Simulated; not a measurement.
## GaN (F-43m): H_i (bond centre, by N), q = −1

How does the lattice of GaN (F-43m) respond to H_i (bond centre, by N) at charge −1, and which states lie at the filling edge? The model is a cell of 54 host atoms with 1 H put in.

Program: an electronic-structure code. Level of theory: plane-wave PAW DFT, r2SCAN; relaxation and single points of a defect supercell at fixed charge in a uniform background. Results are calculated unless marked as measured.

### Step 1. Set-up

The cell holds 55 atoms: 27 Ga, 27 N and 1 H. Its edges and angles: a = 9.542 Å, b = 9.542 Å, c = 9.542 Å, α = 60.0°, β = 60.0°, γ = 60.0°. It derives from GaN (space group F-43m). Nearest the centre at fractional (0.375, 0.542, 0.375): H55 at 0.00 Å, Ga33 at 0.97 Å, N28 at 0.97 Å, N34 at 2.45 Å, N16 at 2.45 Å, N32 at 2.45 Å, Ga45 at 2.45 Å, Ga29 at 2.45 Å. The cell carries charge −1.

Structure file:

```xyz
55
Lattice="0.0000 6.7473 6.7473 6.7473 0.0000 6.7473 6.7473 6.7473 0.0000" Properties=species:S:1:pos:R:3 pbc="T T T"
Ga    0.0000    0.0000    0.0000
N     1.1245    1.1245    1.1245
Ga    2.2491    2.2491    0.0000
N     3.3736    3.3736    1.1245
Ga    4.4982    4.4982    0.0000
N     5.6227    5.6227    1.1245
Ga    2.2491    0.0000    2.2491
N     3.3736    1.1245    3.3736
Ga    4.4982    2.2491    2.2491
N     5.6227    3.3736    3.3736
Ga    6.7473    4.4982    2.2491
N     7.8718    5.6227    3.3736
Ga    4.4982    0.0000    4.4982
N     5.6227    1.1245    5.6227
Ga    6.7473    2.2491    4.4982
N     7.8718    3.3736    5.6227
Ga    8.9964    4.4982    4.4982
N    10.1209    5.6227    5.6227
Ga    0.0000    2.2491    2.2491
N     1.1245    3.3736    3.3736
Ga    2.2491    4.4982    2.2491
N     3.3736    5.6227    3.3736
Ga    4.4982    6.7473    2.2491
N     5.6227    7.8718    3.3736
Ga    2.2491    2.2491    4.4982
N     3.3736    3.3736    5.6227
Ga    4.4982    4.4982    4.4982
N     5.6227    5.6227    5.6227
Ga    6.7473    6.7473    4.4982
N     7.8718    7.8718    5.6227
Ga    4.4982    2.2491    6.7473
N     5.6227    3.3736    7.8718
Ga    6.7473    4.4982    6.7473
N     7.8718    5.6227    7.8718
Ga    8.9964    6.7473    6.7473
N    10.1209    7.8718    7.8718
Ga    0.0000    4.4982    4.4982
N     1.1245    5.6227    5.6227
Ga    2.2491    6.7473    4.4982
N     3.3736    7.8718    5.6227
Ga    4.4982    8.9964    4.4982
N     5.6227   10.1209    5.6227
Ga    2.2491    4.4982    6.7473
N     3.3736    5.6227    7.8718
Ga    4.4982    6.7473    6.7473
N     5.6227    7.8718    7.8718
Ga    6.7473    8.9964    6.7473
N     7.8718   10.1209    7.8718
Ga    4.4982    4.4982    8.9964
N     5.6227    5.6227   10.1209
Ga    6.7473    6.7473    8.9964
N     7.8718    7.8718   10.1209
Ga    8.9964    8.9964    8.9964
N    10.1209   10.1209   10.1209
H     6.1850    5.0605    6.1850
```

Screening for the image-charge correction: ε∞ = 6.00, ε0 = 10.56, computed on the host (DFPT, PBEsol, on the r2SCAN cell), and a cell off the functional's own equilibrium shifts the ionic part.

The cell's shortest repeat is 9.5 Å.

Spin is on, and the cell's moment is fixed at 2 μB.

### Step 2. Geometry, r2SCAN

Each atom starts 0.05 Å or so off its site in a random direction: a symmetric start keeps its symmetry, and would miss off-centre moves and Jahn–Teller distortions. Forces are taken on a 2×2×2 shifted mesh. The cell holds 1 electron more than the neutral one, with a uniform background that keeps it neutral on the whole. The moment is locked at 2 μB to get this spin state; other moments, where tried, are runs of their own.

File qm1_M2.relax/input.yaml:

```yaml
crystal:
  lattice:
    - [0.0, 2.24909694, 2.24909694]
    - [2.24909694, 0.0, 2.24909694]
    - [2.24909694, 2.24909694, 0.0]
  atoms:
    - { symbol: Ga, position: [0.0, 0.0, 0.0] }
    - { symbol: "N", position: [0.25, 0.25, 0.25] }
  supercell: [3, 3, 3]
  defects: [{ interstitial: { symbol: H, position: [0.375, 0.541667, 0.375] } }]
total_charge: -1
basis:
  ecutwfc: 500
  xc_grid: 2
hamiltonian:
  xc: r2scan
  pseudopotentials: { kind: paw, paw: { folder: soft_1 } }
kpoints:
  mp_grid: { grid: [2, 2, 2], shift: [0.5, 0.5, 0.5] }
magnetization:
  spin_polarized: true
  initial_magnetization: 2
  spin_locking: { lock_magnetization: hard }
scf:
  occupations: { method: fixed }
  max_iter: 60
output:
  forces: true
  charged_corrections: { epsilon: 6.0, static_epsilon: 10.56 }
relax:
  f_tol: 0.02
  max_steps: 80
  random_displacement: { amplitude: 0.05, seed: 4798 }
checkpoint:
  write: "../qm1_M2.relax.run"
  compress: false
  write_wavefunctions: true
  write_every: 100000
```

Started as:

```sh
$ dft run input.yaml --threads 4 --pin off --max-ram 15073MiB --backend cpu --events-out ev --progress --plain --runs-dir out
```

Numbers of over 12 decimals in the logs are rounded to 6 here.

The program printed:

```text
[... repeated set-up lines and file paths are left out, and long positions are rounded to six places ...]
Warning: This run holds its total moment fixed (magnetization.spin_locking.lock_magnetization: hard) and mixes its density by anderson or broyden (scf.mixing.algorithm, typed or taken by auto). [...]
Engine: dft, aarch64-unknown-linux-gnu
Pseudopotentials: kind: paw
Pseudopotential: Ga, paw, valence charge 13, recommended cutoff 500 eV (meta_gga), soft_1/Ga.paw
Pseudopotential: N, paw, valence charge 5, recommended cutoff 500 eV (meta_gga), soft_1/N.paw
Pseudopotential: H, paw, valence charge 1, recommended cutoff 500 eV (meta_gga), soft_1/H.paw
Functional definition: r2SCAN
  parameter k0 = 0.174
  parameter k1 = 0.065
  parameter a1 = 4.9479
  exchange = r2scan_x(k0 = k0, k1 = k1, a1 = a1)
  correlation = r2scan_c
Crystal: 55 atoms, lattice volume = 614.353 Å³
Basis set: ecut = 500 eV, 15593 PW (Γ), exchange–correlation on 144×144×144 points (8 copies of the dense FFT grid, shifted against one another)
Bands: 300, of which v1, the nominal top of the filled ones, is band 244 counted from 1 (243 counted from 0)
Symmetry: 1 space group operations
k-points: 4 of 8 (time reversal used)
Non-local potential: Ga, projectors of the file, l = 0: 2, l = 1: 2, l = 2: 3, l = 3: 1
Non-local potential: N, projectors of the file, l = 0: 2, l = 1: 2, l = 2: 1
Non-local potential: H, projectors of the file, l = 0: 2, l = 1: 1
PAW form: soft (Blöchl's): semilocal exchange-correlation on the pseudo side does not see the compensation charge
PAW frozen core: Ga, regenerated for the run's functional (the file was generated under x = pbe(κ = 0.804, μ = 0.219515), c = pbe(β = 0.066725))
PAW frozen core: N, regenerated for the run's functional (the file was generated under x = pbe(κ = 0.804, μ = 0.219515), c = pbe(β = 0.066725))
PAW one-centre angular grid: Ga, 590 points (default); XC on 160 Gauss nodes
PAW one-centre angular grid: N, 302 points (default); XC on 160 Gauss nodes
PAW one-centre angular grid: H, 302 points (default); XC on 160 Gauss nodes
Initial density: superposition of atomic densities (chi_scale 0.1, normalization cell, long waves kept (reshape's long-wave potential 0.03 eV rms))
Starting moments: Σ|m| = 2 μB on 55 of 55 sites
Initial wavefunctions: pseudopotential atomic-orbital guess
Functional: x = r2scan, c = r2scan; τ floored in thin density (d = 2e-4 eV/Å³)
SCF iter   1: F=—  HF=-112760.851433 eV  |F-HF|=—  |Δ(HF+E_count)|=         —  Δρ=5.75e-2 (↑5.35e-2 ↓5.75e-2)  dr2=6.48e1  dr2_τ=2.02e0  dr2_m=1.37e-1  M=2.000 μB ∫|m|=2.072 μB  β_m=1.20  ethr=3.10e-3  ⟨swp⟩=5.0  Hψ=8268  notcnv=0  defer=406
preconditioner: auto → Resta (q_TF=auto, 2.626 Å⁻¹)  ε∞=4.4  [insulator: Δε(μ)=0.378 eV  Ē_g=17.853 eV  n_scr=168 (ndim 8)  ℏωp=33.1 eV  f_vac=0.000  ε∞_Penn≈4.4]
spin=Collinear: Resta preconditioning applied to the charge; magnetization (m = ρ↑ − ρ↓) channel mixes plain (no charge-response kernel on spin).
SCF iter   2: F=—  HF=-112750.891776 eV  |F-HF|=—  |Δ(HF+E_count)|=    9.96e0  Δρ=3.57e-2 (↑3.57e-2 ↓3.46e-2)  dr2=2.27e1  dr2_τ=1.02e-1  dr2_m=6.78e-3  M=2.000 μB ∫|m|=2.142 μB  β_m=1.20  ethr=3.10e-3  ⟨swp⟩=2.0  Hψ=3961  notcnv=0  defer=411  κ⁻¹=1.0e0(r=1)
SCF iter   3: F=—  HF=-112749.514233 eV  |F-HF|=—  |Δ(HF+E_count)|=    1.38e0  Δρ=1.73e-2 (↑1.66e-2 ↓1.73e-2)  dr2=3.65e0  dr2_τ=2.34e-2  dr2_m=1.15e-2  M=2.000 μB ∫|m|=2.111 μB  β_m=1.20  ethr=3.10e-3  ⟨swp⟩=2.0  Hψ=3942  notcnv=0  defer=415  κ⁻¹=8.1e-2(r=2)
SCF iter   4: F=—  HF=-112749.663675 eV  |F-HF|=—  |Δ(HF+E_count)|=   1.49e-1  Δρ=9.93e-3 (↑9.93e-3 ↓9.55e-3)  dr2=1.22e0  dr2_τ=1.18e-2  dr2_m=1.05e-3  M=2.000 μB ∫|m|=2.075 μB  β_m=1.20  ethr=7.48e-4  ⟨swp⟩=2.0  Hψ=4599  notcnv=0  defer=423  κ⁻¹=1.1e-2(r=3)
SCF iter   5: F=—  HF=-112749.597277 eV  |F-HF|=—  |Δ(HF+E_count)|=   6.64e-2  Δρ=2.16e-3 (↑2.16e-3 ↓1.99e-3)  dr2=5.93e-2  dr2_τ=9.41e-4  dr2_m=3.74e-3  M=2.000 μB ∫|m|=2.067 μB  β_m=1.20  ethr=2.49e-4  ⟨swp⟩=2.5  Hψ=3969  notcnv=0  defer=431  κ⁻¹=1.0e-3(r=4)
SCF iter   6: F=—  HF=-112749.631098 eV  |F-HF|=—  |Δ(HF+E_count)|=   3.38e-2  Δρ=1.63e-3 (↑1.43e-3 ↓1.63e-3)  dr2=2.76e-2  dr2_τ=1.97e-4  dr2_m=3.78e-4  M=2.000 μB ∫|m|=2.081 μB  β_m=1.20  ethr=1.21e-5  ⟨swp⟩=3.0  Hψ=3978  notcnv=0  defer=432  κ⁻¹=3.8e-4(r=5)
SCF iter   7: F=—  HF=-112749.646630 eV  |F-HF|=—  |Δ(HF+E_count)|=   1.55e-2  Δρ=1.06e-3 (↑1.06e-3 ↓9.64e-4)  dr2=1.16e-2  dr2_τ=8.35e-5  dr2_m=6.77e-5  M=2.000 μB ∫|m|=2.084 μB  β_m=1.20  ethr=5.66e-6  ⟨swp⟩=2.5  Hψ=3968  notcnv=0  defer=432  κ⁻¹=1.2e-4(r=6)
SCF iter   8: F=—  HF=-112749.655403 eV  |F-HF|=—  |Δ(HF+E_count)|=   8.77e-3  Δρ=3.33e-4 (↑3.33e-4 ↓3.01e-4)  dr2=1.30e-3  dr2_τ=1.18e-5  dr2_m=6.56e-5  M=2.000 μB ∫|m|=2.083 μB  β_m=1.20  ethr=2.38e-6  ⟨swp⟩=2.0  Hψ=3964  notcnv=0  defer=432  κ⁻¹=9.1e-6(r=7)
SCF iter   9: F=—  HF=-112749.655445 eV  |F-HF|=—  |Δ(HF+E_count)|=   4.20e-5  Δρ=1.18e-4 (↑1.13e-4 ↓1.18e-4)  dr2=1.87e-4  dr2_τ=1.69e-6  dr2_m=3.35e-6  M=2.000 μB ∫|m|=2.083 μB  β_m=1.20  ethr=2.66e-7  ⟨swp⟩=2.0  Hψ=4359  notcnv=0  defer=428  κ⁻¹=3.9e-6(r=8)
SCF iter  10: F=—  HF=-112749.655484 eV  |F-HF|=—  |Δ(HF+E_count)|=   3.87e-5  Δρ=6.80e-5 (↑6.80e-5 ↓6.21e-5)  dr2=4.47e-5  dr2_τ=5.66e-7  dr2_m=6.16e-7  M=2.000 μB ∫|m|=2.083 μB  β_m=1.20  ethr=3.83e-8  ⟨swp⟩=2.0  Hψ=3281  notcnv=0  defer=432  κ⁻¹=1.8e-6(r=8)
SCF iter  11: F=—  HF=-112749.655580 eV  |F-HF|=—  |Δ(HF+E_count)|=   9.65e-5  Δρ=3.10e-5 (↑2.99e-5 ↓3.10e-5)  dr2=7.51e-6  dr2_τ=1.23e-7  dr2_m=3.09e-7  M=2.000 μB ∫|m|=2.082 μB  β_m=1.20  ethr=2.05e-9  ⟨swp⟩=2.5  Hψ=8105  notcnv=0  κ⁻¹=3.7e-6(r=8)
SCF iter  12: F=-112749.655614 eV  HF=-112749.655608 eV  |F-HF|=5.69e-6  |Δ(HF+E_count)|=   2.80e-5  Δρ=1.68e-5 (↑1.68e-5 ↓1.63e-5)  dr2=2.55e-6  dr2_τ=2.36e-8  dr2_m=2.44e-8  M=2.000 μB ∫|m|=2.083 μB  ethr=1.54e-9  ⟨swp⟩=4.0  Hψ=7576  notcnv=0
SCF 1 converged in 12 iterations: F = -112749.655614 eV  dr2 = 2.55e-6
  greatest PAW one-centre occupation: 0.995 electrons in one spin orbital (limit 2), on the Ga atom at site 32 (counted from 0), in its partial waves of l = 2
relax step   1: F+E_penalty+E_count = -112749.65561372 eV  Δ(F+E_penalty+E_count) = +0.000e0 eV  max|allowed force component| = 3.012e1 eV/Å  Δτ_max = 0.0000 Å  (12 SCF iters, dr2 threshold 1.00e-5 eV, accepted)
[... the SCF cycles and remarks between the steps are left out from here to the last step ...]
relax step   2: F+E_penalty+E_count = -112757.75981449 eV  Δ(F+E_penalty+E_count) = -8.104e0 eV  max|allowed force component| = 1.091e1 eV/Å  Δτ_max = 0.1424 Å  (9 SCF iters, dr2 threshold 1.00e-4 eV, accepted)
[...]
SCF iter   4: F=—  HF=-112761.892149 eV  |F-HF|=—  |Δ(HF+E_count)|=   4.11e-5  Δρ=4.99e-5 (↑4.99e-5 ↓4.04e-5)  dr2=2.83e-5  dr2_τ=2.40e-7  dr2_m=1.52e-6  M=2.000 μB ∫|m|=2.104 μB  β_m=1.20  ethr=2.34e-8  ⟨swp⟩=2.0  Hψ=3948  notcnv=0  defer=399  κ⁻¹=2.0e-2(r=3)
SCF iter   5: F=—  HF=-112761.892120 eV  |F-HF|=—  |Δ(HF+E_count)|=   2.95e-5  Δρ=3.07e-5 (↑2.76e-5 ↓3.07e-5)  dr2=8.27e-6  dr2_τ=6.13e-8  dr2_m=1.31e-7  M=2.000 μB ∫|m|=2.104 μB  β_m=1.20  ethr=5.80e-9  ⟨swp⟩=2.8  Hψ=3981  notcnv=0  defer=396  κ⁻¹=6.1e-3(r=4)
SCF iter   6: F=—  HF=-112761.892124 eV  |F-HF|=—  |Δ(HF+E_count)|=   4.01e-6  Δρ=1.41e-5 (↑1.41e-5 ↓1.17e-5)  dr2=2.21e-6  dr2_τ=1.78e-8  dr2_m=8.91e-8  M=2.000 μB ∫|m|=2.104 μB  β_m=1.20  ethr=1.70e-9  ⟨swp⟩=2.5  Hψ=3954  notcnv=0  defer=396  κ⁻¹=1.9e-3(r=5)
SCF iter   7: F=—  HF=-112761.892126 eV  |F-HF|=—  |Δ(HF+E_count)|=   1.58e-6  Δρ=6.08e-6 (↑6.08e-6 ↓5.93e-6)  dr2=7.72e-7  dr2_τ=3.02e-9  dr2_m=2.15e-9  M=2.000 μB ∫|m|=2.104 μB  β_m=1.20  ethr=4.54e-10  ⟨swp⟩=2.0  Hψ=3956  notcnv=0  defer=396  κ⁻¹=2.3e-4(r=6)
SCF iter   8: F=—  HF=-112761.892126 eV  |F-HF|=—  |Δ(HF+E_count)|=   3.06e-7  Δρ=2.86e-6 (↑2.62e-6 ↓2.86e-6)  dr2=1.55e-7  dr2_τ=6.24e-10  dr2_m=1.42e-9  M=2.000 μB ∫|m|=2.104 μB  β_m=1.20  ethr=1.58e-10  ⟨swp⟩=2.0  Hψ=3956  notcnv=0  defer=396  κ⁻¹=6.4e-5(r=7)
SCF iter   9: F=—  HF=-112761.892126 eV  |F-HF|=—  |Δ(HF+E_count)|=   1.11e-9  Δρ=1.21e-6 (↑1.21e-6 ↓8.64e-7)  dr2=3.54e-8  dr2_τ=2.70e-10  dr2_m=1.36e-9  M=2.000 μB ∫|m|=2.104 μB  β_m=1.20  ethr=2.05e-11  ⟨swp⟩=3.5  Hψ=6343  notcnv=0  κ⁻¹=1.7e-5(r=8)
SCF iter  10: F=-112761.892126 eV  HF=-112761.892126 eV  |F-HF|=8.08e-9  |Δ(HF+E_count)|=   9.02e-9  Δρ=4.79e-7 (↑4.79e-7 ↓4.64e-7)  dr2=3.81e-9  dr2_τ=3.05e-11  dr2_m=1.34e-10  M=2.000 μB ∫|m|=2.104 μB  ethr=7.26e-12  ⟨swp⟩=3.5  Hψ=5779  notcnv=0
SCF 12 converged in 10 iterations: F = -112761.892126 eV  dr2 = 3.81e-9
relax step  12: F+E_penalty+E_count = -112761.89212587 eV  Δ(F+E_penalty+E_count) = -2.919e-4 eV  max|allowed force component| = 8.476e-3 eV/Å  Δτ_max = 0.0083 Å  (10 SCF iters, accepted)
NSCF: frozen V_eff on 4 k-points
the band table was solved once a step of the walk had ended and its energy, with any forces and stress, was formed, with the checks that follow a solve (9148 applications of the Hamiltonian). They found nothing against the state; [...]
iter 1 solved again at ethr=1.00e-12 eV; its pass at ethr=3.10e-3 eV (dr2=3.81e-9 eV) is discarded
SCF iter   1: F=—  HF=-112761.892126 eV  |F-HF|=—  |Δ(HF+E_count)|=         —  Δρ=4.78e-7 (↑4.78e-7 ↓4.63e-7)  dr2=3.79e-9  dr2_τ=3.05e-11  dr2_m=1.33e-10  M=2.000 μB ∫|m|=2.104 μB  β_m=1.20  ethr=1.00e-12  ⟨swp⟩=2.0  Hψ=8590  notcnv=0
SCF iter   2: F=-112761.892126 eV  HF=-112761.892126 eV  |F-HF|=4.12e-9  |Δ(HF+E_count)|=   4.83e-9  Δρ=3.47e-7 (↑3.35e-7 ↓3.47e-7)  dr2=2.53e-9  dr2_τ=1.23e-11  dr2_m=7.58e-12  M=2.000 μB ∫|m|=2.104 μB  ethr=1.00e-12  ⟨swp⟩=2.5  Hψ=4611  notcnv=0
SCF 13 converged in 2 iterations: F = -112761.892126 eV  dr2 = 2.53e-9
NSCF: frozen V_eff on 4 k-points
the band table was solved once a step of the walk had ended and its energy, with any forces and stress, was formed, with the checks that follow a solve (7130 applications of the Hamiltonian). They found nothing against the state; [...]
SCF converged after 2 iterations
Stability not checked: this state was not tested for a lower state beside it, because the mixer in use, unlike msr1, does not test its closes by its own steps (another_mixer; see scf.mixing.algorithm and scf.lower_state_search)
Magnetization: 2.0000 μB (245.0000 up, 243.0000 down)
Absolute magnetization: 2.0977 μB (∫|ρ↑−ρ↓|, with the PAW one-centre terms)
Spin contamination: 0.0064 ħ² per cell (⟨S²⟩ above its minimum at these occupations)
Per-site moments (μB) at R_I (Å): [(0.0022317, 0.796509), (0.039482, 0.793835), (0.00880484, 0.799184), [... 52 left out ...]
Free energy (F): -112761.892126 eV
Harris-Foulkes:  -112761.892126 eV  (|F-HF|=4.12e-9)
Internal energy: -112761.892126 eV  (E = F + TS)
E sigma→0 (E₀):  -112761.892126 eV
Fermi energy:    12.629765 (↑ 12.976807, ↓ 9.398484) eV
--- Per-component energies (eV) ---
  E_band       = -391.845693
  E_kinetic    = 6539.501617
  E_local      = -38318.907139  (includes V_loc(G=0)·N_el)
  E_nonlocal   = -1429.582739
  E_hartree    = 24314.167872
  E_xc         = -3153.742959
  E_vxc        = -3818.150106  (∫ρ·V_xc dr)
  E_paw        = -57816.357635  (= ΣΔE_a)
  E_vpaw       = -12201.871858  (= ΣTr[D̂ρ^β])
  E_aug_tail   = 0.000462  (compensation charges beyond the density's cutoff)
  E_vtau       = 208.828902  (kinetic-family band-sum trace: ∫τ·v_τ [+ j·A + Jᵃ·Aᵃ] dr)
  E_ewald      = -42878.540591
  E_core_change = -18.431014  (= ΣΔE_core)
  E_smearing   = -0.000000  (= −TS)
  E_closure    = -0.000000  (closes the sum)
  E_deformation_potential = -18.137281  (in the stress; not in F)
  Σ components = -112761.892126   (vs F -112761.892126, Δ=0.00e0)
--- Forces (eV/Å), atoms counted from 1 ---
  atom   1  Ga    -0.00029685    -0.00082751     0.00007645
  atom   2  N      0.00038757     0.00040971     0.00158773
  [... 13 atoms left out ...]
  atom  16  N     -0.00253615     0.00343481    -0.00341245
  [... 10 atoms left out ...]
  atom  27  Ga     0.00682662    -0.00254368     0.00687692
  atom  28  N      0.00191089     0.00147669    -0.00262059
  atom  29  Ga     0.00315159    -0.00608840     0.00650362
  [... 2 atoms left out ...]
  atom  32  N     -0.00849121     0.00331719    -0.00301655
  atom  33  Ga     0.00258119    -0.00111638     0.00030518
  atom  34  N     -0.00393371     0.00509978    -0.00456859
  [... 10 atoms left out ...]
  atom  45  Ga     0.00643240    -0.00605639     0.00244053
  [... 5 atoms left out ...]
  atom  51  Ga    -0.00370573    -0.00247528    -0.00386004
  [... 3 atoms left out ...]
  atom  55  H     -0.00135558    -0.00207513     0.00235182
  max |Σ_I F_I| component: 5.97e-3 eV/Å
--- Charged-cell corrections in eV (Makov–Payne, q = -1.000 e, ε = 10.560) ---
  F (periodic)     = -112761.892126  (uncorrected; the corrections below are reported, never added to it)
  E_corr1          = +0.231646  (monopole, q²α_M/2εL)
  F Makov-Payne    = -112761.660480  (F + E_corr1; no measured alignment; for a localised charge, not one spread in a band: unchecked)
  no potential alignment in this run, which stands beside a crystal: run the host's input off dft write-host-input, and read the two finished runs by dft place-levels (neither reads a slab, a wire or a sheet, whose cell leaves a vacuum)
--- Band table (eV; the first three rows and the last of 8) ---
  k-point 0 ↑: bands = ["-7.5431", "-7.1623", "-6.8035", "-6.6327", [... 292 left out ...] "19.6287", "19.6458", "19.9102", "20.1342"]
  k-point 1 ↑: bands = ["-7.4889", "-7.0717", "-6.9175", "-6.7748", [... 292 left out ...] "19.2226", "19.3467", "19.5614", "19.6184"]
  [... further k-points left out ...]
--- Relaxed structure (12 steps of the walk, 10 accepted, 0 SCFs on fresh bases) ---
  F+E_penalty+E_count = -112761.89212587 eV   max|allowed force component| = 8.476e-3 eV/Å
  atoms:
    - { symbol: Ga, position: [-0.000264, 0.001290, -0.000237] }
    - { symbol: N, position: [0.079439, 0.089653, 0.079460] }
    [... 13 atoms left out ...]
    - { symbol: N, position: [0.069211, 0.754886, 0.421657] }
    [... 10 atoms left out ...]
    - { symbol: Ga, position: [0.333481, 0.324178, 0.333500] }
    - { symbol: N, position: [0.432720, 0.369400, 0.432718] }
    - { symbol: Ga, position: [0.333517, 0.324162, 0.676472] }
    [... 2 atoms left out ...]
    - { symbol: N, position: [0.421628, 0.754888, 0.069274] }
    - { symbol: Ga, position: [0.309981, 0.737844, 0.310015] }
    - { symbol: N, position: [0.421881, 0.754987, 0.421874] }
    [... 10 atoms left out ...]
    - { symbol: Ga, position: [0.676452, 0.324178, 0.333529] }
    [... 5 atoms left out ...]
    - { symbol: Ga, position: [0.666864, 0.666510, 0.333861] }
    [... 3 atoms left out ...]
    - { symbol: H, position: [0.388083, 0.503691, 0.388333] }
```

Run time: 29 min. Hardware: 4 threads of Arm Neoverse V2, shared host; peak memory 6.1 GiB; 1.8 h of CPU time.

Step by step:

| step | energy less that of the first step (eV) | largest force component (eV/Å) |
| --- | --- | --- |
| 1 | 0.0000 | 30.1211 |
| 2 | -8.1042 | 10.9127 |
| 3 | -11.1248 | 4.0763 |
| 4 | -12.0415 | 0.7872 |
| 5 | -12.0680 | 0.4162 |
| 6 | -12.1702 | 0.3023 |
| 7 | -12.0940 | 0.6358 |
| 8 | -12.2216 | 0.1505 |
| 9 | -12.2196 | 0.3219 |
| 10 | -12.2352 | 0.0368 |
| 11 | -12.2362 | 0.0221 |
| 12 | -12.2365 | 0.0085 |

Relaxation steps 7, 9 were tried and not accepted.

The atoms that moved most (Å, from the sites as typed, ahead of the random displacement, the mean shift of all atoms taken out):

| atom | dx | dy | dz | length |
| --- | --- | --- | --- | --- |
| Ga33 | 0.322 | -0.321 | 0.322 | 0.557 |
| N28 | -0.212 | 0.211 | -0.211 | 0.366 |
| H55 | -0.167 | 0.172 | -0.169 | 0.294 |
| N34 | 0.068 | 0.064 | 0.068 | 0.116 |
| N16 | 0.066 | -0.068 | -0.063 | 0.113 |
| N32 | -0.063 | -0.067 | 0.066 | 0.113 |
| Ga27 | -0.062 | -0.004 | -0.062 | 0.087 |
| Ga29 | 0.003 | 0.061 | -0.062 | 0.087 |

The largest force component ends at 0.0085 eV/Å, within the tolerance of 0.02 eV/Å. The energy fell by 12.24 eV, counted from the randomly displaced start.

Neighbours of H55 at the end:

| atom | distance (Å) |
| --- | --- |
| N28 | 1.046 |
| Ga33 | 1.824 |
| Ga29 | 2.349 |
| Ga45 | 2.350 |
| Ga27 | 2.354 |
| N34 | 2.757 |
| N16 | 2.758 |
| N32 | 2.759 |

(Continued in part 2 of 2.)

[Logs are printed without paths, hosts, clocks, repeated set-up lines and the standing remarks that a program may print on its own settings, such as how far it seeks lower states.]

[Hosts, paths, dates, database ids (printed as entryN), source tags and the programs' standing remarks are cut or masked in the printed files.]

[A defect's name tells the site on which it was built; relaxed atoms can leave that site.]

[For some hosts the program warned that the k-mesh of the response run may be too coarse for force constants and the static dielectric constant; such warnings are not shown here.]
